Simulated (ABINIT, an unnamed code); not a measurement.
# A GW chain in ABINIT: Cs2LiGaF6 (P-3m1), part 3 of 3

Aim: the G0W0 gap of Cs2LiGaF6 (P-3m1) on LDA, step by step.

ABINIT 10.8.3; LDA and many-body steps on it, plane waves. Known limits of the many-body steps: not at the basis limit; no spin-orbit coupling; coarse k mesh.

So far. Step 4 (Empty states on the mesh, 3×3×2 mesh, 340 bands): On this mesh the gap is 5.993 eV. Step 5 (Screening, 3×3×2 mesh, 310 bands, screening to 217.7 eV): Local fields lower ε∞ by 12 %. On a Γ-centred mesh this coarse the value itself is usually too large, while a short band sum pulls it down.

## Step 6: Self-energy, 3×3×2 mesh, 310 bands, screening to 217.7 eV

The self-energy is evaluated for the states that the input lists, and the levels follow from it, in one-shot runs by the linearised quasiparticle equation.

This step: G0W0 on LDA, plane waves, norm-conserving pseudopotentials.

Input file run.abi:

```
acell 3*1.0 Angstrom
rprim 
  6.248999999972 0.000000000007 0.000000000000
  -3.124499999992 5.411792748221 0.000000000000
  0.000000000000 0.000000000000 5.086000000000
ntypat 4
znucl 55 3 31 9
natom 10
typat 1 1 2 3 4 4 4 4 4 4
xred 
  0.333333333333 0.666666666667 0.269900000000
  0.666666666667 0.333333333333 0.730100000000
  0.000000000000 0.000000000000 0.500000000000
  0.000000000000 0.000000000000 0.000000000000
  0.139000000000 0.278000000000 0.761800000000
  0.722000000000 0.861000000000 0.761800000000
  0.139000000000 0.861000000000 0.761800000000
  0.278000000000 0.139000000000 0.238200000000
  0.861000000000 0.722000000000 0.238200000000
  0.861000000000 0.139000000000 0.238200000000
pp_dirpath "pseudos"
pseudos "Cs.upf, Li.upf, Ga.upf, F.upf"
ecut 45
ngkpt 3 3 2
nshiftk 1
shiftk 0 0 0
kptopt 1
chksymbreak 0
istwfk *1
occopt 1
irdwfk 1
optdriver 4
nband 310
gwcalctyp 0
ecutsigx 45
symsigma 1
nkptgw 1
kptgw 
  0.0000000000 0.0000000000 0.0000000000
bdgw 
  40 44
ecuteps 8
irdscr 1
ppmodel 1
indata_prefix "in"
outdata_prefix "out"
tmpdata_prefix "tmp"
```

Launch:

```sh
$ OMP_NUM_THREADS=1 mpirun -n 4 abinit run.abi > log
```

Numbers of over 12 decimals in the logs are rounded to 6 here.

Output:

```text
.Version 10.8.3 of ABINIT. v10.8.2 released Aug 2026.

 Symmetries : space group P-3 m 1 (#164); Bravais hP (primitive hexag.)
[... echo of the input left out ...]
== DATASET  1 ==================================================================
-   mpi_nproc: 4, omp_nthreads: 1 (-1 if OMP is not activated)

--- !DatasetInfo
iteration_state: {dtset: 1, }
dimensions: {natom: 10, nkpt: 6, mband: 310, nsppol: 1, nspinor: 1, nspden: 1, mpw: 16782, }
cutoff_energies: {ecut:  45.0, pawecutdg:  -1.0, }
electrons: {nelect:   8.40000000E+01, charge:   0.00000000E+00, occopt:   1.00000000E+00, tsmear:   1.00000000E-02, }

 SIGMA: Calculation of the GW corrections

 Based on a program developped by R.W. Godby, V. Olevano, G. Onida, and L. Reining.
 Incorporated in ABINIT by V. Olevano, G.-M. Rignanese, and M. Torrent.
.Using double precision arithmetic ; gwpc =  8

[... cell and pseudopotentials left out ...]
--------------------------------------------------------------------------------

 ==== K-mesh for the wavefunctions ====
 Number of points in the irreducible wedge :     6
[... list of points left out ...]
 Together with 12 symmetry operations and time-reversal symmetry
 yields    18 points in the full Brillouin Zone.

 ==== Q-mesh for screening function ====
 Number of points in the irreducible wedge :     6
[... list of points left out ...]
 Together with 12 symmetry operations and time-reversal symmetry
 yields    18 points in the full Brillouin Zone.

 vcoul_init : cutoff-mode = AUXILIARY_FUNCTION
 q-points for optical limit:   1
     1)      0.000010    0.000020    0.000030
 setmesh: FFT mesh size selected  =    64x   64x   60
          total number of points  =       245760

 Number of electrons calculated from density =   84.0000; Expected =   84.0000
 average of density, n =  0.072369
 r_s =    1.4886
 omega_plasma =   25.9497 [eV]

 === KS Band Gaps ===
  >>>> For spin  1
   Minimum direct gap =   5.9934 [eV], located at k-point      :   0.0000  0.0000  0.0000
   Fundamental gap    =   5.9934 [eV], Top of valence bands at :   0.0000  0.0000  0.0000
                                       Bottom of conduction at :   0.0000  0.0000  0.0000
 SIGMA fundamental parameters:
 PLASMON POLE MODEL  1
 number of plane-waves for SigmaX                16679
 number of plane-waves for SigmaC and W           1267
 number of plane-waves for wavefunctions         16679
 number of bands                                   310
 number of independent spin polarizations            1
 number of spinorial components                      1
 number of k-points in IBZ                           6
 number of q-points in IBZ                           6
 number of symmetry operations                      12
 number of k-points in BZ                           18
 number of q-points in BZ                           18
 number of frequencies for dSigma/dE                 9
 frequency step for dSigma/dE [eV]                0.25
 number of omega for Sigma on real axis              0
 max omega for Sigma on real axis  [eV]           0.00
 zcut for avoiding poles [eV]                     0.10

 EPSILON^-1 parameters (SCR file):
 dimension of the eps^-1 matrix on file           1267
 dimension of the eps^-1 matrix used              1267
 number of plane-waves for wavefunctions         16679
 number of bands                                   310
 number of q-points in IBZ                           6
 number of frequencies                               2
 number of real frequencies                          1
 number of imag frequencies                          1

 matrix elements of self-energy operator (all in [eV])

 Perturbative Calculation

--- !SelfEnergy_ee
iteration_state: {dtset: 1, }
kpoint     : [   0.000,    0.000,    0.000, ]
spin       : 1
KS_gap     :    5.993
QP_gap     :    9.910
Delta_QP_KS:    3.917
data: !SigmaeeData |
     Band     E0 <VxcDFT>   SigX SigC(E0)      Z dSigC/dE  Sig(E)    E-E0       E
       40  -0.751 -22.267 -30.024   5.316   0.797  -0.255 -24.212  -1.945  -2.696
       41  -0.751 -22.267 -30.024   5.316   0.797  -0.255 -24.212  -1.945  -2.696
       42  -0.612 -22.365 -30.250   5.451   0.794  -0.259 -24.298  -1.933  -2.545
       43   5.381 -12.794  -7.850  -2.670   0.873  -0.146 -10.810   1.984   7.365
       44   7.752  -8.880  -4.161  -2.879   0.885  -0.130  -7.251   1.628   9.380

== END DATASET(S) ==============================================================
================================================================================

 -outvars: echo values of variables after computation  --------
           etotal      0.0000000000E+00
            nband         310
             nkpt           6
          spgroup         164
 [... the other variables as echoed above ...]

 Calculation completed.
```

This step gave:

```yaml
g0w0_gap_on_the_points_computed: 9.91 eV
starting_gap_on_the_mesh: 5.993 eV
k_of_the_valence_top: 0, 0, 0
k_of_the_conduction_bottom: 0, 0, 0
z_at_the_valence_top: 0.794
z_at_the_conduction_bottom: 0.873
least_direct_g0w0_gap_on_the_computed_points: 9.91 eV
```

The gap on the mesh goes from 5.99 eV to 9.91 eV, a correction of +3.92 eV.

Limits: finite bands, cutoff and mesh; no spin-orbit coupling; coarse k mesh. v1 is the top filled band, c1 the lowest empty one. The levels before and after the correction (eV, zero at the valence-band top of each column):

```
           conduction bottom  valence top
Kohn-Sham               5.99         0.00
     G0W0               9.91         0.00
```

```
             level  energy (eV)
Kohn-Sham  Γ v3-v2       -0.139
Kohn-Sham     Γ v1        0.000
Kohn-Sham     Γ c1        5.993
Kohn-Sham     Γ c2        8.364
     G0W0  Γ v3-v2       -0.151
     G0W0     Γ v1        0.000
     G0W0     Γ c1        9.910
     G0W0     Γ c2       11.925
```

## Step 8: Summary of results

| Quantity | Value |
| --- | --- |
| LDA gap | 5.99 eV, direct |
| G0W0 gap on the mesh | 9.91 eV |
| GW settings | 3×3×2 mesh, 310 bands, screening to 217.7 eV, Godby-Needs plasmon pole |
| known limits | not at the basis limit; no spin-orbit coupling; coarse k mesh |

What this shows: G0W0 moves the gap on the mesh from 5.99 eV to 9.91 eV (+3.92 eV), with Z of 0.79 and 0.87 at the edges. Local fields lower the RPA ε∞ on this mesh from 2.50 to 2.21; a Γ-centred mesh this coarse tends to raise both, most where the direct gap is narrow, while a short band sum lowers them. Only 1 of the mesh's irreducible points was corrected, so a valley elsewhere could overtake. Bands and cutoff are finite, so the gap is not at the basis limit. The miss can reach some tenths of an eV and take either sign; the mesh is an error of its own. In the G0W0 run levels were corrected at 1 k point alone, so a gap called «on the mesh» is the least over those, and an edge elsewhere would be missed. The 3×3×2 mesh is coarse for this cell, which bears on the long-range parts of exchange and screening. The many-body steps are scalar-relativistic: spin-orbit coupling is not in them.

[Paths, hosts, dates, memory and timing lines, banners, echoed tables and standing remarks are left out of the program output.]

[Logs are printed without paths, hosts, clocks, repeated set-up lines and the standing remarks that a program may print on its own settings, such as how far it seeks lower states.]

[Runs of the session that timed out or met a known fault of the program may be left out.]

[Hosts, paths, dates, database ids (printed as entryN), source tags and the programs' standing remarks are cut or masked in the printed files.]

[G0W0 gaps are taken among the corrected bands and points alone; a level outside them can change the order at an edge.]

[Where the unnamed code stands beside ABINIT at settings called matched, ABINIT's density can come from a denser mesh and the files from another edition; pairs whose starting gaps differed by over 0.03 eV were left out, so agreement reads better than it is.]
